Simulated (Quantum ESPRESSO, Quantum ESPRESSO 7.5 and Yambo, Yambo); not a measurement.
## BN (R3m): G0W0 with Yambo, start to end

How does a plane-wave GW calculation on BN (R3m) run from the first input to the gap?

Calculated with Quantum ESPRESSO 7.5 and Yambo 5.3.0; LDA and many-body steps on it, plane waves.

### 1. Starting point

The structure is trigonal, space group R3m (No. 160). The conventional cell has a = 2.502 Å, b = 2.502 Å, c = 10.119 Å, α = 90.00°, β = 90.00°, γ = 120.00°. Nearest to B lie 3 N at 1.44 Å. Nearest to N lie 3 B at 1.44 Å. Farther neighbours and most contacts between anions are not listed.

Structure file:

```cif
data_structure
_symmetry_space_group_name_H-M 'R3m:H'
_symmetry_Int_Tables_number 160
_cell_length_a 2.5022
_cell_length_b 2.5022
_cell_length_c 10.1188
_cell_angle_alpha 90.000
_cell_angle_beta 90.000
_cell_angle_gamma 120.000
_cell_volume 54.87
loop_
_atom_site_label
_atom_site_type_symbol
_atom_site_symmetry_multiplicity
_atom_site_Wyckoff_symbol
_atom_site_fract_x
_atom_site_fract_y
_atom_site_fract_z
_atom_site_occupancy
B1 B 3 a 0.00000 0.00000 0.00033 1
N1 N 3 a 0.66667 0.33333 0.00057 1
```

The cell and positions are those that the Materials Project relaxed with its own functionals (PBE, PBE+U or r2SCAN), kept fixed. This is not the form that BN usually takes at ambient conditions.

### 2. Ground state

This step: Quantum ESPRESSO 7.5; DFT, LDA, plane waves, norm-conserving pseudopotentials.

The ground-state density comes first.

File pw.in:

```
&control
  calculation = 'scf'
  prefix = 'x'
  outdir = 'o'
  pseudo_dir = 'pseudo'
/
&system
  ibrav = 0
  nat = 2
  ntyp = 2
  ecutwfc = 72.0
  nbnd = 9
  force_symmorphic = .true.
/
&electrons
  conv_thr = 1e-10
  electron_maxstep = 80
  mixing_beta = 0.5
/
ATOMIC_SPECIES
  B 10.81 B.upf
  N 14.007 N.upf
CELL_PARAMETERS angstrom
  1.2511217832 0.7223354983 3.3729344033
  -1.2511217832 0.7223354983 3.3729344033
  -0.0000000000 -1.4446709967 3.3729344033
ATOMIC_POSITIONS crystal
  B 0.9996712000 0.9996712000 0.9996712000
  N 0.3327618000 0.3327618000 0.3327618000
K_POINTS automatic
  10 10 10 0 0 0
```

The run is started by

```sh
$ OMP_NUM_THREADS=1 mpirun -n 4 pw.x -nk 4 -in pw.in > pw.out
```

The program printed:

```text
Program PWSCF v.7.5 starts

     This program is part of the open-source Quantum ESPRESSO suite
     for quantum simulation of materials; please cite
         "P. Giannozzi et al., J. Phys.:Condens. Matter 21 395502 (2009);
         "P. Giannozzi et al., J. Phys.:Condens. Matter 29 465901 (2017);
         "P. Giannozzi et al., J. Chem. Phys. 152 154105 (2020);
     in publications or presentations arising from this work. More details at
     Message from routine setup:
     using ibrav=0 with symmetry is DISCOURAGED, use correct ibrav instead

     G-vector sticks info

     bravais-lattice index     =            0
     lattice parameter (alat)  =       6.9340  a.u.
     unit-cell volume          =     123.4225 (a.u.)^3
     number of atoms/cell      =            2
     number of atomic types    =            2
     number of electrons       =         8.00
     number of Kohn-Sham states=            9
     kinetic-energy cutoff     =      72.0000  Ry
     charge density cutoff     =     288.0000  Ry
     scf convergence threshold =      1.0E-10
     mixing beta               =       0.5000
     number of iterations used =            8  plain     mixing
     Exchange-correlation= SLA  PW   NOGX NOGC
                           (   1   4   0   0   0   0   0)

     celldm(1)=   6.933972  celldm(2)=   0.000000  celldm(3)=   0.000000
     celldm(4)=   0.000000  celldm(5)=   0.000000  celldm(6)=   0.000000

     crystal axes: (cart. coord. in units of alat)
               a(1) = (   0.340970   0.196859   0.919231 )
               a(2) = (  -0.340970   0.196859   0.919231 )
               a(3) = (  -0.000000  -0.393718   0.919231 )

     reciprocal axes: (cart. coord. in units 2 pi/alat)
               b(1) = (  1.466404  0.846629  0.362622 )
               b(2) = ( -1.466404  0.846629  0.362622 )
               b(3) = (  0.000000 -1.693257  0.362622 )
     Pseudo is Norm-conserving + core correction, Zval =  3.0
     Generated using ONCVPSP code by D. R. Hamann
     Using radial grid of 1498 points,  4 beta functions with:
     Pseudo is Norm-conserving + core correction, Zval =  5.0
     Generated using ONCVPSP code by D. R. Hamann
     Using radial grid of 1058 points,  4 beta functions with:
     B                 3.00    10.81000     B ( 1.00)
     N                 5.00    14.00700     N ( 1.00)

      6 Sym. Ops. (no inversion) found

   Cartesian axes

     site n.     atom                  positions (alat units)
         1        B      tau(   1) = (  -0.0000000  -0.0000000   2.7567865  )
         2        N      tau(   2) = (  -0.0000000  -0.0000000   0.9176550  )

     number of k points=   116

     Number of k-points >= 100: set verbosity='high' to print them.

     Dense  grid:    10205 G-vectors     FFT dimensions: (  40,  40,  40)

     Initial potential from superposition of free atoms

     starting charge       7.9998, renormalised to       8.0000
     Starting wfcs are    8 randomized atomic wfcs +    1 random wfcs

     per-process dynamical memory:    18.0 Mb

     Self-consistent Calculation

     iteration #  1     ecut=    72.00 Ry     beta= 0.50

     total energy              =     -26.76085313 Ry
     estimated scf accuracy    <       0.38379632 Ry

     iteration #  2     ecut=    72.00 Ry     beta= 0.50

     total energy              =     -26.83693695 Ry
     estimated scf accuracy    <       0.04046730 Ry

     iteration #  3     ecut=    72.00 Ry     beta= 0.50

     total energy              =     -26.84159324 Ry
     estimated scf accuracy    <       0.00410616 Ry

     iteration #  4     ecut=    72.00 Ry     beta= 0.50

     total energy              =     -26.84202324 Ry
     estimated scf accuracy    <       0.00014139 Ry

     iteration #  5     ecut=    72.00 Ry     beta= 0.50

     total energy              =     -26.84204916 Ry
     estimated scf accuracy    <       0.00001105 Ry

     iteration #  6     ecut=    72.00 Ry     beta= 0.50

     total energy              =     -26.84205037 Ry
     estimated scf accuracy    <       0.00000007 Ry

     iteration #  7     ecut=    72.00 Ry     beta= 0.50

     total energy              =     -26.84205042 Ry
     estimated scf accuracy    <       0.00000005 Ry

     iteration #  8     ecut=    72.00 Ry     beta= 0.50

     End of self-consistent calculation

     Number of k-points >= 100: set verbosity='high' to print the bands.

     highest occupied, lowest unoccupied level (ev):     4.3076    8.4011

!    total energy              =     -26.84205043 Ry
     estimated scf accuracy    <          3.1E-11 Ry

     The total energy is the sum of the following terms:
     one-electron contribution =      -8.58733121 Ry
     hartree contribution      =       8.37243458 Ry
     xc contribution           =      -8.60638893 Ry
     ewald contribution        =     -18.02076488 Ry

     convergence has been achieved in   8 iterations

     XML data file, charge density, pseudopotentials, collected wavefunctions

=------------------------------------------------------------------------------=
   JOB DONE.
=------------------------------------------------------------------------------=
```

Wall time 6.7 s (4 MPI ranks of Arm Neoverse V2, shared host); peak memory 0.21 GiB.

This step gave:

```
total energy               : -365.2047 eV
gap                        : 4.093 eV
k of the valence top       : 0, 0.3, -0.3
k of the conduction bottom : 0, -0.5, -0.5
least direct gap           : 4.781 eV
```

The gap is indirect, with the least direct gap 0.69 eV higher.

### 3. Bands along the symmetry lines

The cheap functional maps the bands first; the places of the edges decide which points the dearer methods must see.

File pw.in:

```
&control
  calculation = 'bands'
  prefix = 'x'
  outdir = 'o'
  pseudo_dir = 'pseudo'
/
&system
  ibrav = 0
  nat = 2
  ntyp = 2
  ecutwfc = 72.0
  nbnd = 10
  force_symmorphic = .true.
/
&electrons
  conv_thr = 1e-9
  electron_maxstep = 80
  diago_full_acc = .true.
  diago_thr_init = 5e-6
/
ATOMIC_SPECIES
  B 10.81 B.upf
  N 14.007 N.upf
CELL_PARAMETERS angstrom
  1.2511217832 0.7223354983 3.3729344033
  -1.2511217832 0.7223354983 3.3729344033
  -0.0000000000 -1.4446709967 3.3729344033
ATOMIC_POSITIONS crystal
  B 0.9996712000 0.9996712000 0.9996712000
  N 0.3327618000 0.3327618000 0.3327618000
K_POINTS crystal
  59
  0.00000000 0.00000000 0.00000000 1
  -0.06250000 -0.06250000 -0.06250000 1
  -0.12500000 -0.12500000 -0.12500000 1
  -0.18750000 -0.18750000 -0.18750000 1
  -0.25000000 -0.25000000 -0.25000000 1
  -0.31250000 -0.31250000 -0.31250000 1
  -0.37500000 -0.37500000 -0.37500000 1
  -0.43750000 -0.43750000 -0.43750000 1
  -0.50000000 -0.50000000 -0.50000000 1
  -0.50000000 -0.46215525 -0.53784475 1
  -0.50000000 -0.42431050 -0.57568950 1
  -0.50000000 -0.38646574 -0.61353426 1
  -0.50000000 -0.34862099 -0.65137901 1
  -0.50000000 -0.31077624 -0.68922376 1
  -0.50000000 -0.27293149 -0.72706852 1
  -0.50000000 -0.23508673 -0.76491327 1
  -0.50000000 -0.19724198 -0.80275802 1
  -0.19724198 0.19724198 -0.50000000 1
  -0.17258673 0.17258673 -0.50000000 1
  -0.14793149 0.14793149 -0.50000000 1
  -0.12327624 0.12327624 -0.50000000 1
  -0.09862099 0.09862099 -0.50000000 1
  -0.07396574 0.07396574 -0.50000000 1
  -0.04931050 0.04931050 -0.50000000 1
  -0.02465525 0.02465525 -0.50000000 1
  0.00000000 0.00000000 -0.50000000 1
  0.00000000 0.00000000 -0.43750000 1
  0.00000000 0.00000000 -0.37500000 1
  0.00000000 0.00000000 -0.31250000 1
  0.00000000 0.00000000 -0.25000000 1
  0.00000000 0.00000000 -0.18750000 1
  0.00000000 0.00000000 -0.12500000 1
  0.00000000 0.00000000 -0.06250000 1
  0.00000000 0.00000000 0.00000000 1
  0.00000000 0.04357762 -0.04357762 1
  0.00000000 0.08715525 -0.08715525 1
  0.00000000 0.13073287 -0.13073287 1
  0.00000000 0.17431050 -0.17431050 1
  0.00000000 0.21788812 -0.21788812 1
  0.00000000 0.26146574 -0.26146574 1
  0.00000000 0.30504337 -0.30504337 1
  -0.00000000 0.34862099 -0.34862099 1
  -0.34862099 0.00000000 -0.65137901 1
  -0.36754337 0.00000000 -0.63245663 1
  -0.38646574 0.00000000 -0.61353426 1
  -0.40538812 0.00000000 -0.59461188 1
  -0.42431050 0.00000000 -0.57568950 1
  -0.44323287 0.00000000 -0.55676713 1
  -0.46215525 0.00000000 -0.53784475 1
  -0.48107762 0.00000000 -0.51892238 1
  -0.50000000 0.00000000 -0.50000000 1
  -0.43750000 0.00000000 -0.43750000 1
  -0.37500000 0.00000000 -0.37500000 1
  -0.31250000 0.00000000 -0.31250000 1
  -0.25000000 0.00000000 -0.25000000 1
  -0.18750000 0.00000000 -0.18750000 1
  -0.12500000 0.00000000 -0.12500000 1
  -0.06250000 0.00000000 -0.06250000 1
  0.00000000 0.00000000 0.00000000 1
```

The program printed:

```text
[banner, memory and clock lines left out]
Program PWSCF v.7.5 starts

     Atomic positions and unit cell read from directory:
     o/x.save/

     Message from routine setup:
     using ibrav=0 with symmetry is DISCOURAGED, use correct ibrav instead

     G-vector sticks info

     bravais-lattice index     =            0
     lattice parameter (alat)  =       6.9340  a.u.
     unit-cell volume          =     123.4225 (a.u.)^3
     number of atoms/cell      =            2
     number of atomic types    =            2
     number of electrons       =         8.00
     number of Kohn-Sham states=           10
     kinetic-energy cutoff     =      72.0000  Ry
     charge density cutoff     =     288.0000  Ry
     Exchange-correlation= SLA  PW   NOGX NOGC
                           (   1   4   0   0   0   0   0)

     celldm(1)=   6.933972  celldm(2)=   0.000000  celldm(3)=   0.000000
     celldm(4)=   0.000000  celldm(5)=   0.000000  celldm(6)=   0.000000

     crystal axes: (cart. coord. in units of alat)
               a(1) = (   0.340970   0.196859   0.919231 )
               a(2) = (  -0.340970   0.196859   0.919231 )
               a(3) = (  -0.000000  -0.393718   0.919231 )

     reciprocal axes: (cart. coord. in units 2 pi/alat)
               b(1) = (  1.466404  0.846629  0.362622 )
               b(2) = ( -1.466404  0.846629  0.362622 )
               b(3) = (  0.000000 -1.693257  0.362622 )
     Pseudo is Norm-conserving + core correction, Zval =  3.0
     Generated using ONCVPSP code by D. R. Hamann
     Using radial grid of 1498 points,  4 beta functions with:
     Pseudo is Norm-conserving + core correction, Zval =  5.0
     Generated using ONCVPSP code by D. R. Hamann
     Using radial grid of 1058 points,  4 beta functions with:
     B                 3.00    10.81000     B ( 1.00)
     N                 5.00    14.00700     N ( 1.00)

      6 Sym. Ops. (no inversion) found

   Cartesian axes

     site n.     atom                  positions (alat units)
         1        B      tau(   1) = (  -0.0000000  -0.0000000   2.7567865  )
         2        N      tau(   2) = (  -0.0000000  -0.0000000   0.9176550  )

     number of k points=    59
                       cart. coord. in units 2pi/alat
        k(    1) = (   0.0000000   0.0000000   0.0000000), wk =   0.0338983
        k(    2) = (   0.0000000   0.0000000  -0.0679916), wk =   0.0338983
        k(    3) = (   0.0000000   0.0000000  -0.1359832), wk =   0.0338983
[...]
[... 47 further rows ...]
        k(   58) = (  -0.0916502   0.0529143  -0.0453277), wk =   0.0338983
        k(   59) = (   0.0000000   0.0000000   0.0000000), wk =   0.0338983

     Dense  grid:    10205 G-vectors     FFT dimensions: (  40,  40,  40)

     The potential is recalculated from file :
     o/x.save/charge-density

     Starting wfcs are    8 randomized atomic wfcs +    2 random wfcs

     Band Structure Calculation

     End of band structure calculation

          k = 0.0000 0.0000 0.0000 (  1259 PWs)   bands (ev):

   -13.2855   0.0669   2.9699   2.9699   9.1529  15.9408  15.9408  17.2190
    19.1073  29.9463

          k = 0.0000 0.0000-0.0680 (  1268 PWs)   bands (ev):

   -13.2755  -0.0324   2.9691   2.9691   9.3311  15.9379  15.9379  17.2096
    19.1257  29.9130

          k = 0.0000 0.0000-0.1360 (  1274 PWs)   bands (ev):

   -13.2469  -0.3007   2.9672   2.9672   9.8322  15.9301  15.9301  17.1804
    19.1828  29.8114

          k = 0.0000 0.0000-0.2040 (  1283 PWs)   bands (ev):

[...]
k =-0.0000 0.0000-0.3400 (  1274 PWs)   bands (ev):

[...]
k =-0.0000 0.0000-0.4759 (  1278 PWs)   bands (ev):

[...]
k =-0.0555 0.0961-0.5439 (  1280 PWs)   bands (ev):

[...]
k = 0.0000 0.2117-0.0453 (  1283 PWs)   bands (ev):

[...]
k = 0.0000 0.1058-0.0227 (  1268 PWs)   bands (ev):

[...]
k = 0.0000 0.0000 0.0000 (  1259 PWs)   bands (ev):

[...]
k =-0.0639 0.1107 0.0000 (  1277 PWs)   bands (ev):

[...]
k =-0.1278 0.2214 0.0000 (  1289 PWs)   bands (ev):

[...]
k =-0.1917 0.3320 0.0000 (  1285 PWs)   bands (ev):

[...]
k =-0.4473 0.7748 0.0000 (  1256 PWs)   bands (ev):

[...]
k =-0.5112 0.8855 0.0000 (  1260 PWs)   bands (ev):

[...]
k =-0.1833 0.1058-0.0907 (  1288 PWs)   bands (ev):

[...]
k =-0.0917 0.0529-0.0453 (  1270 PWs)   bands (ev):

   -13.2044   0.1174   2.6522   2.8177   9.3712  15.8932  16.2757  16.9607
    19.3540  30.1253

          k = 0.0000 0.0000 0.0000 (  1259 PWs)   bands (ev):

   -13.2855   0.0669   2.9699   2.9699   9.1529  15.9408  15.9408  17.2190
    19.1073  29.9463

     XML data file, pseudopotentials, collected wavefunctions
```

The job ended after 2.1 s (4 MPI ranks; peak memory 0.18 GiB).

Numbers from this step:

```yaml
gap: 4.076 eV
k_of_the_valence_top: -0.1479, 0.1479, -0.5
k_of_the_conduction_bottom: -0.5, 0, -0.5
least_direct_gap: 4.618 eV
```

The gap is 4.076 eV, −0.018 eV from the run before at this level.

The electronic bands at the labelled points (eV, zero at the top of the highest filled band; v1 is the highest filled band, c1 the lowest empty one):

| point | v4 | v3 | v2 | v1 | c1 | c2 | c3 | c4 |
| --- | --- | --- | --- | --- | --- | --- | --- | --- |
| Γ | -17.61 | -4.26 | -1.36 | -1.36 | 4.83 | 11.62 | 11.62 | 12.89 |
| halfway | -17.48 | -5.39 | -1.36 | -1.36 | 7.13 | 11.58 | 11.58 | 12.73 |
| T | -17.33 | -6.29 | -1.37 | -1.37 | 9.75 | 11.54 | 11.54 | 12.29 |
| halfway | -16.09 | -5.01 | -4.47 | -3.60 | 8.36 | 12.01 | 13.25 | 14.51 |
| H2 | -13.82 | -8.03 | -6.87 | -0.44 | 4.66 | 12.11 | 13.85 | 15.78 |
| jump to H0 | -13.82 | -8.03 | -6.87 | -0.44 | 4.66 | 12.11 | 13.85 | 15.78 |
| halfway | -14.04 | -8.53 | -5.86 | -0.22 | 4.96 | 11.53 | 13.52 | 14.20 |
| L | -14.38 | -8.96 | -4.16 | -0.66 | 5.12 | 9.91 | 12.68 | 14.67 |
| halfway | -16.42 | -5.10 | -2.97 | -2.95 | 6.87 | 9.54 | 11.35 | 16.06 |
| Γ | -17.61 | -4.26 | -1.36 | -1.36 | 4.83 | 11.62 | 11.62 | 12.89 |
| halfway | -15.93 | -5.74 | -4.12 | -2.20 | 7.55 | 8.26 | 12.66 | 15.04 |
| S0 | -13.76 | -8.03 | -7.04 | -0.17 | 4.48 | 12.04 | 13.61 | 16.15 |
| jump to S2 | -13.76 | -8.03 | -7.04 | -0.17 | 4.48 | 12.04 | 13.61 | 16.15 |
| halfway | -14.10 | -8.58 | -5.35 | -0.91 | 4.25 | 11.48 | 13.41 | 16.66 |
| F | -14.31 | -8.83 | -4.21 | -1.25 | 4.08 | 9.92 | 13.84 | 17.15 |
| halfway | -16.37 | -5.05 | -3.33 | -3.01 | 7.32 | 9.54 | 11.35 | 16.02 |
| Γ | -17.61 | -4.26 | -1.36 | -1.36 | 4.83 | 11.62 | 11.62 | 12.89 |

The electronic bands as a text plot (rows in eV, shown from -8.0 to 10.1 only; labels by their first letter):

```
    9.7 |     ++++            ++  ++       +          +++++++
    8.9 |    +    +             ++            +
    8.2 |   +      +                        ++
    7.4 |           +            +          ++             ++
    6.7 |                       + ++       +  +           +  +
    5.9 |  +         +              +     +              +    +
    5.2 |++           ++   +++++     +++++     +               ++
    4.4 |               +++                     +++++++++
    3.7 |
    2.9 |
    2.2 |
    1.4 |
    0.7 |
   -0.1 |               ****                   ****
   -0.8 |                   ****                   ***
   -1.6 |********     **        *    *****    *       ***     ***
   -2.4 |        *   *           *  **    * **           *   **
   -3.1 |         *              ***      **              ***
   -3.9 |         ***         ***   *** *** **         ****  ***
   -4.6 |**        **       **         *   *         **         *
   -5.4 |  *      ** *            **          *            **
   -6.1 |   ******  * **  **     *          ** *   **     *
   -6.9 |            *  **                    * ***
   -7.6 |             **        *              *         *
         Γ    T        H|H    L        Γ         S|S   F        Γ
```

[end of part 1 of 3]

[Paths, hosts, dates, memory and timing lines, banners, echoed tables and standing remarks are left out of the program output.]

[Logs are printed without paths, hosts, clocks, repeated set-up lines and the standing remarks that a program may print on its own settings, such as how far it seeks lower states.]

[Runs of the session that timed out or met a known fault of the program may be left out.]

[Hosts, paths, dates, database ids (printed as entryN), source tags and the programs' standing remarks are cut or masked in the printed files.]
